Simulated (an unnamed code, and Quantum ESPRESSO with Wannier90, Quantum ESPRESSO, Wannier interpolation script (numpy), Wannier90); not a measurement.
# Do two codes agree on the Hall response of Fe4N?

Aim: run one cell of Fe4N through two programs and see how far the Hall conductivities agree.

Method: PBE, plane waves, spinors with spin–orbit coupling; Wannier interpolation, in the unnamed code, and Quantum ESPRESSO with Wannier90.

Most raw output is cut from this account.

## 1. Set-up

The structure is cubic, space group Pm-3m (No. 221). Conventional cell: a = 3.674 Å, b = 3.674 Å, c = 3.674 Å, α = 90.00°, β = 90.00°, γ = 90.00°. Fe has 2 N at 1.84 Å nearest. Nearest to Fe lie 12 Fe at 2.60 Å. Nearest to N lie 6 Fe at 1.84 Å. Farther neighbours and most contacts between anions are not listed.

The cell is taken from the Materials Project. The cell comes from a database of computed structures and need not be a phase that has been made.

## 2. SCF on spinors, the unnamed code

Without spin–orbit coupling the anomalous Hall conductivity of a collinear magnet vanishes, so the run uses two-component states. It also sets the energy scale for the windows of the Wannier step. With the coupling on, the direction of the moments lowers the symmetry and decides which components may be finite. A path through the zone is solved too, as a test for the model.

Starting order: parallel moments, majority spin along (0.71, 0.71, 0.00).

input.yaml reads:

```yaml
crystal:
  lattice:
    - [3.673673, 0.0, 0.0]
    - [0.0, 3.673673, 0.0]
    - [0.0, 0.0, 3.673673]
  atoms:
    - { symbol: Fe, position: [0.0, 0.5, 0.5], spin: 2.8, spin_axis: [0.70710678, 0.70710678, 0.0] }
    - { symbol: Fe, position: [0.5, 0.5, 0.0], spin: 2.8, spin_axis: [0.70710678, 0.70710678, 0.0] }
    - { symbol: Fe, position: [0.5, 0.0, 0.5], spin: 2.8, spin_axis: [0.70710678, 0.70710678, 0.0] }
    - { symbol: Fe, position: [0.0, 0.0, 0.0], spin: 2.8, spin_axis: [0.70710678, 0.70710678, 0.0] }
    - { symbol: "N", position: [0.5, 0.5, 0.5] }
kpoints:
  mp_grid: { grid: [6, 6, 6] }
  band_path:
    path:
      - [0.0, 0.0, 0.0]
      - [0.0, 0.5, 0.0]
      - [0.5, 0.5, 0.0]
      - [0.0, 0.0, 0.0]
      - [0.5, 0.5, 0.5]
      - [0.0, 0.5, 0.0]
    npoints: 15
scf:
  occupations: { method: fermi_dirac, width: 0.05 }
  n_extra_bands: 45
  max_iter: 120
  lower_state_search: "off"
hamiltonian:
  xc: pbe
  pseudopotentials: { kind: nc_fr }
magnetization:
  noncollinear: true
  spin_orbit: true
basis:
  ecutwfc: 980.0
output:
  write_bands: true
  eigenvalues: true
checkpoint:
  write: ck
```

Launch:

```bash
$ dft run input.yaml --threads 4 --pin off --max-ram 16384MiB --backend cpu --events-out ev --progress --plain --runs-dir out
```

The job ended after 2.7 min (4 threads of Arm Neoverse V1, shared host; peak memory 1.9 GiB).

Numbers from this step:

- Fermi energy: 19.10 eV
- magnetization: 9.290 μB

The run ends ferromagnetic, in the typed pattern.

The cutoff lies under the one recommended for these potentials, to save time; total energies need not be converged at it.

## 3. Wannier functions

The dense sums are done on a tight-binding model made from this coarse mesh. The frozen window covers the Fermi energy, where the model has to be best; the outer window reaches high to give the trial orbitals states to project on.

Trial orbitals: Fe 4s, Fe 4p, Fe 3d, N 2s and N 2p (80 spinor functions). The windows are counted from the Fermi energy of the run before: outer to 48.0 eV above it, frozen to 3.0 eV.

input.yaml, the sections that differ from step 2:

```yaml
kpoints:
  mp_grid: { grid: [6, 6, 6] }
checkpoint:
  read: ck
  post_process_only: true
output:
  wannier:
    kmesh: [4, 4, 4]
    projections:
      - { species: Fe, l: s, shell: 4 }
      - { species: Fe, l: p, shell: 4 }
      - { species: Fe, l: d, shell: 3 }
      - { species: "N", l: s, shell: 2 }
      - { species: "N", l: p, shell: 2 }
    seedname: w
    disentanglement:
      window: [0.55, 67.1]
      frozen_window: [0.55, 22.1]
      conv_tol: 1.0e-07
      mix: 0.5
    minimise: true
    stability_check: false
    conv_tol: 1.0e-05
    max_iter: 1500
    write_tb: true
    ahc: { kmesh: [12, 12, 12], sigma_tolerance_s_per_cm: 25.0 }
# crystal, scf, hamiltonian, magnetization, basis: as in step 2
```

It took 14 min on 4 threads; peak memory 1.9 GiB.

Numbers from this step:

| Item | Value |
| --- | --- |
| gauge-invariant spread | 42.97 Å² |
| total spread | 70.00 Å² |
| line searches of the spread | 50 |
| subspace iterations | 117 |

The run warns that some states missed the solver's threshold; the test on the path below shows whether that reached the model.

## 4. Sums over the zone

Now the model is summed over the zone. Several meshes show the convergence; the finer ones use the symmetry of the state to skip equivalent points.

A script picks the subspace from the projections, lowers the spread by a short descent, and takes spin and orbital operators from the orthonormalised projections. Pairs of states closer than 0.02 eV are damped in the spin and orbital sums (the key broadening serves the optics alone). Meshes are rounded to multiples of the Wannier mesh, and the results are averaged over the point group, which imposes its zeros and equalities. The tops of the windows are set anew from the energies on the Wannier mesh. Vectors are given as (σ_yz, σ_zx, σ_xy). The axis is that of the majority spin, which the programs print as a positive magnetization (up less down electrons); the magnetic moment of electrons points against their spin, so papers that count along it give the other sign.

berry.in reads:

```
seed = w
model = projections
fermi_energy = 19.10374
temperature = 300
threads = 4
electrons = 37
moments = 1.472 1.471 0.000  1.471 1.471 -0.000  1.471 1.472 0.000  2.001 2.001 0.000  0.605 0.605 0.000
meshes = 16 16 16  32 32 32  48 48 48
reduce_mesh = true
outer_window = 0.55 66.87
frozen_window = 0.55 22.10
subspace_iterations = 15
spread_steps = 150
start = atomic
broadening = 0.2
plane = -0.5 -0.0 -0.5  1 0 0  0 0 1
plane_points = 61
node_window = 0.2
node_mesh = 10
tight_binding_limit = true
bands_file = bands.tsv
path = 0 0 0  0 0.5 0  0.5 0.5 0  0 0 0  0.5 0.5 0.5  0 0.5 0
check_window = 1.5
```

Launch:

```bash
$ python berry.py berry.in
```

It took 5.3 min on 4 threads; peak memory 1 GiB.

The model follows the run's bands within 1.5 eV of the Fermi energy to 4.8 meV r.m.s. and 53 meV at worst, inside the 50 and 400 meV that were set as limits.

On the meshes from coarse to fine the Hall conductivity along the spin axis at 300 K reads -1485, -2208 and -1603 S/cm. The last step changes it by about 38 %, so the sum is not converged.

T = 300 K, mesh [48, 48, 48]. Table of anomalous Hall conductivity, yz = zx by shift of the Fermi energy, zero at the neutral filling:

```tsv
shift of the Fermi energy (eV)	anomalous Hall conductivity, yz = zx (S/cm)
-1.50	-270
-1.40	-946
-1.35	-842
-1.25	-242
-1.20	-150
-1.10	-77.6
-1.00	-187
-0.95	-332
-0.85	-271
-0.75	-481
-0.70	-609
-0.60	-353
-0.55	-234
-0.45	-116
-0.35	-244
-0.30	-262
-0.20	-622
-0.10	-1181
-0.05	-1220
0.00	-1134
0.05	-1006
0.10	-1037
0.20	-796
0.30	-563
0.35	-569
0.45	-450
0.55	-574
0.60	-693
0.70	-489
0.75	-436
0.85	-659
0.95	-626
1.00	-780
1.10	-211
1.20	4.4
1.25	-215
1.35	-904
1.40	-776
1.50	-244
```

## 5. The state with spin–orbit coupling, Quantum ESPRESSO

The second program starts from the same cell and the same pattern of moments (typed as fractions of the valence charge, somewhat larger).

Starting order: parallel moments, majority spin along (0.71, 0.71, 0.00).

scf.in reads:

```
&control
  calculation = 'scf', prefix = 'w', outdir = './tmp', pseudo_dir = './pseudo'
/
&system
  ibrav = 0, nat = 5, ntyp = 2
  ecutwfc = 77
  occupations = 'smearing', smearing = 'fd', degauss = 0.003675
  nbnd = 115
  noncolin = .true., lspinorb = .true.
  starting_magnetization(1) = 0.263, angle1(1) = 90.0000, angle2(1) = 45.0000
/
&electrons
  conv_thr = 1e-09, mixing_beta = 0.4, mixing_mode = 'plain', electron_maxstep = 100
/
CELL_PARAMETERS angstrom
 3.67367300 0.00000000 0.00000000
 0.00000000 3.67367300 0.00000000
 0.00000000 0.00000000 3.67367300
ATOMIC_SPECIES
 Fe 1.0 Fe.upf
 N 1.0 N.upf
ATOMIC_POSITIONS crystal
 Fe 0.00000000 0.50000000 0.50000000
 Fe 0.50000000 0.50000000 0.00000000
 Fe 0.50000000 0.00000000 0.50000000
 Fe 0.00000000 0.00000000 0.00000000
 N 0.50000000 0.50000000 0.50000000
K_POINTS automatic
 6 6 6 0 0 0
```

Launch:

```bash
$ OMP_NUM_THREADS=1 mpirun -n 4 pw.x -nk 4 -in scf.in > scf.out
```

This step gave:

- Fermi energy: 19.11 eV
- magnetization: 6.58, 6.58, 0 μB
- absolute magnetization: 9.68 μB

The run ends ferromagnetic, in the typed pattern.

## 6. States on the Wannier mesh

This interface needs every point of a uniform mesh, without symmetry, and many empty states for the outer window.

nscf.in reads:

```
&control
  calculation = 'nscf', prefix = 'w', outdir = './tmp', pseudo_dir = './pseudo', verbosity = 'low'
/
&system
  ibrav = 0, nat = 5, ntyp = 2
  ecutwfc = 77
  occupations = 'smearing', smearing = 'fd', degauss = 0.003675
  nbnd = 194
  noncolin = .true., lspinorb = .true.
  starting_magnetization(1) = 0.263, angle1(1) = 90.0000, angle2(1) = 45.0000
  nosym = .true., noinv = .true.
/
&electrons
  conv_thr = 1e-09, mixing_beta = 0.4, mixing_mode = 'plain', electron_maxstep = 100, diago_full_acc = .true.
/
CELL_PARAMETERS angstrom
 3.67367300 0.00000000 0.00000000
 0.00000000 3.67367300 0.00000000
 0.00000000 0.00000000 3.67367300
ATOMIC_SPECIES
 Fe 1.0 Fe.upf
 N 1.0 N.upf
ATOMIC_POSITIONS crystal
 Fe 0.00000000 0.50000000 0.50000000
 Fe 0.50000000 0.50000000 0.00000000
 Fe 0.50000000 0.00000000 0.50000000
 Fe 0.00000000 0.00000000 0.00000000
 N 0.50000000 0.50000000 0.50000000
K_POINTS crystal
64
 0.0000000000 0.0000000000 0.0000000000 0.01562500
 0.0000000000 0.0000000000 0.2500000000 0.01562500
 0.0000000000 0.0000000000 0.5000000000 0.01562500
 ... (the rest of the uniform mesh)
```

Launch:

```bash
$ OMP_NUM_THREADS=1 mpirun -n 4 pw.x -nk 4 -in nscf.in > nscf.out
```

## 7. The interface to Wannier90

Overlaps between neighbouring points give spreads and the position operator; the spin matrices serve the spin current.

pw2wan.in reads:

```
&inputpp
  outdir = './tmp', prefix = 'w', seedname = 'w'
  write_mmn = .true., write_amn = .true., write_spn = .true., spn_formatted = .true.
/
```

Launch:

```bash
$ OMP_NUM_THREADS=1 mpirun -n 4 pw2wannier90.x -in pw2wan.in > pw2wannier90.out
```

## 8. Wannier90

The subspace is chosen for smoothness across the zone with the frozen states kept; with no localisation steps the functions are the projections of the trial orbitals on that subspace.

w.win reads:

```
num_wann = 80
num_bands = 162
exclude_bands = 1-32
dis_win_max = 71.98
dis_froz_max = 22.11
dis_num_iter = 40
dis_conv_tol = 1e-7
dis_mix_ratio = 0.8
num_iter = 0
conv_tol = 1e-6
conv_window = 4
num_print_cycles = 50
guiding_centres = true
spinors = true
spn_formatted = true
write_u_matrices = true
begin projections
f=0.000000,0.500000,0.500000:s;p;d
f=0.500000,0.500000,0.000000:s;p;d
f=0.500000,0.000000,0.500000:s;p;d
f=0.000000,0.000000,0.000000:s;p;d
f=0.500000,0.500000,0.500000:s;p
end projections
begin unit_cell_cart
ang
 3.67367300 0.00000000 0.00000000
 0.00000000 3.67367300 0.00000000
 0.00000000 0.00000000 3.67367300
end unit_cell_cart
begin atoms_frac
Fe 0.00000000 0.50000000 0.50000000
Fe 0.50000000 0.50000000 0.00000000
Fe 0.50000000 0.00000000 0.50000000
Fe 0.00000000 0.00000000 0.00000000
N 0.50000000 0.50000000 0.50000000
end atoms_frac
mp_grid = 4 4 4
begin kpoints
 0.0000000000 0.0000000000 0.0000000000
 0.0000000000 0.0000000000 0.2500000000
 0.0000000000 0.0000000000 0.5000000000
 ... (the rest of the uniform mesh)
end kpoints
```

Launch:

```bash
$ OMP_NUM_THREADS=1 mpirun -n 4 wannier90.x w > wannier90.out
```

Wannier90's subspace iteration was stopped at its cap, which is common practice; the check of the interpolation is the first test of the model.

Numbers from this step:

- gauge-invariant spread: 41.09 Å²
- diagonal spread: 1.62e-6 Å²
- off-diagonal spread: 33.75 Å²
- total spread: 74.84 Å²

Interpolated by postw90 (geninterp) along a path through the zone, the model misses the run's bands near the Fermi energy by 6.7 meV r.m.s. (102 meV at most).

## 9. Berry-phase sums

The same sums are made on Wannier90's model.

A script takes Wannier90's subspace and gauge as they are, with no iterations of its own, and reads the exact spin matrices. Pairs of states closer than 0.02 eV are damped in the spin and orbital sums (the key broadening serves the optics alone). Meshes are rounded to multiples of the Wannier mesh, and the results are averaged over the point group, which imposes its zeros and equalities. The key l_leaves_out drops the listed p shells from the orbital operator. Vectors are given as (σ_yz, σ_zx, σ_xy). The axis is that of the majority spin, which the programs print as a positive magnetization (up less down electrons); the magnetic moment of electrons points against their spin, so papers that count along it give the other sign.

berry.in reads:

```
seed = w
model = wannier90
reduce_mesh = true
fermi_energy = 19.10596
temperature = 300
threads = 4
electrons = 37
moments = 1.391 1.390 -0.000  1.391 1.391 -0.000  1.390 1.391 -0.000  1.886 1.886 -0.000  0.024 0.024 0.000
meshes = 16 16 16  32 32 32  48 48 48
outer_window = 0.5 71.98
frozen_window = 0.5 22.11
l_leaves_out = 2 5 8 11  # p shells of the metals
broadening = 0.2
plane = -0.5 -0.0 -0.5  1 0 0  0 0 1
plane_points = 61
node_window = 0.2
node_mesh = 10
```

Launch:

```bash
$ python berry.py berry.in
```

Run time: 4.5 min. Hardware: 4 threads; peak memory 1.1 GiB; 13 min of CPU time.

The model follows the run's bands within 1.5 eV of the Fermi energy to 6.7 meV r.m.s. and 102 meV at worst, inside the 50 and 400 meV that were set as limits.

On the meshes from coarse to fine the Hall conductivity along the spin axis at 300 K reads -1535, -1918 and -1604 S/cm. The last step changes it by about 20 %, so the sum is not converged.

## 10. Side by side

Potentials: norm-conserving in the unnamed code, norm-conserving in Quantum ESPRESSO (the same PseudoDojo files). Cutoffs 980 and 1047.6 eV, self-consistent meshes 6×6×6 and 6×6×6, smearing 0.05 and 0.05 eV.

```tsv
quantity	unnamed code	Quantum ESPRESSO
Hall conductivity along the spin axis (S/cm)	-1603	-1604
miss along the path near the Fermi energy, r.m.s. (eV)	0.004759	0.0067
```

The runs together, line yz. Table of anomalous Hall conductivity, yz by shift of the Fermi energy, zero at the neutral filling:

```tsv
shift of the Fermi energy (eV)	unnamed code (S/cm)	Quantum ESPRESSO (S/cm)
-1.50	-270	-306
-1.40	-946	-952
-1.35	-842	-835
-1.25	-242	-185
-1.20	-150	-138
-1.10	-77.6	-49.8
-1.00	-187	-184
-0.95	-332	-340
-0.85	-271	-216
-0.75	-481	-506
-0.70	-609	-632
-0.60	-353	-365
-0.55	-234	-226
-0.45	-116	-123
-0.35	-244	-333
-0.30	-262	-485
-0.20	-622	-916
-0.10	-1181	-1234
-0.05	-1220	-1371
0.00	-1134	-1134
0.05	-1006	-936
0.10	-1037	-882
0.20	-796	-620
0.30	-563	-702
0.35	-569	-611
0.45	-450	-472
0.55	-574	-596
0.60	-693	-671
0.70	-489	-540
0.75	-436	-554
0.85	-659	-552
0.95	-626	-428
1.00	-780	-320
1.10	-211	-286
1.20	4.4	4.7
1.25	-215	-218
1.35	-904	-500
1.40	-776	-425
1.50	-244	-59.3
```

## 11. What came out

```
Hall conductivity along the spin axis, unnamed          : -1603 S/cm
Hall conductivity along the spin axis, Quantum ESPRESSO : -1604 S/cm
```

In words: The Hall conductivities, -1603 and -1604, differ by 0.062 % of the larger, which lies inside the last mesh step of the sums (605), so no difference between the programs is shown. In doubt for the unnamed code: the Hall value (not converged in the mesh). A shift of the Fermi energy by ±0.1 eV moves the largest component of the unnamed-code model between -1220 and -1006 S/cm. In doubt for Quantum ESPRESSO: the Hall value (not converged in the mesh). Over the scan the two curves (yz) lie furthest apart at a shift of -0.25 eV (-292 against -813), which is 38 % of the larger curve's peak. Both models are summed by one script on like meshes, so this tests the states and the Wannier functions, not the sum. The spin operators differ too: projected for the unnamed code, exact for Quantum ESPRESSO. postw90, at 0 K, on coarse meshes and at the typed Fermi energy, gives a Hall vector of (-361, -361, 0) S/cm on 12×12×12; sums at 0 K on such meshes scatter widely, and this one lies far from the dense value. The self-consistent runs give net moments of 9.29 and 9.31 μB a cell. No headline spin Hall value is taken, since the listed components don't have their spin along these moments. Only the intrinsic part is computed; wherever there are carriers, scattering adds side-jump and skew parts of either sign. The typed magnetic state was kept; it was not shown to be the lowest, and a real sample may order otherwise. The cell comes from a database of computed structures and need not be a phase that has been made.

[Logs and program files are shortened in this print: banners, set-up blocks, solver, clock and traceback lines can be left out without a mark of their own.]

[Logs are printed without paths, hosts, clocks, repeated set-up lines and the standing remarks that a program may print on its own settings, such as how far it seeks lower states.]

[Hosts, paths, dates, database ids (printed as entryN), source tags and the programs' standing remarks are cut or masked in the printed files.]

[Where a cell is said to come from a database of computed structures, the database is the Materials Project.]

[Lattice constants of own cells that a recipe calls measured were typed without a cited source.]

[This study's Quantum ESPRESSO runs used version 7.5.]
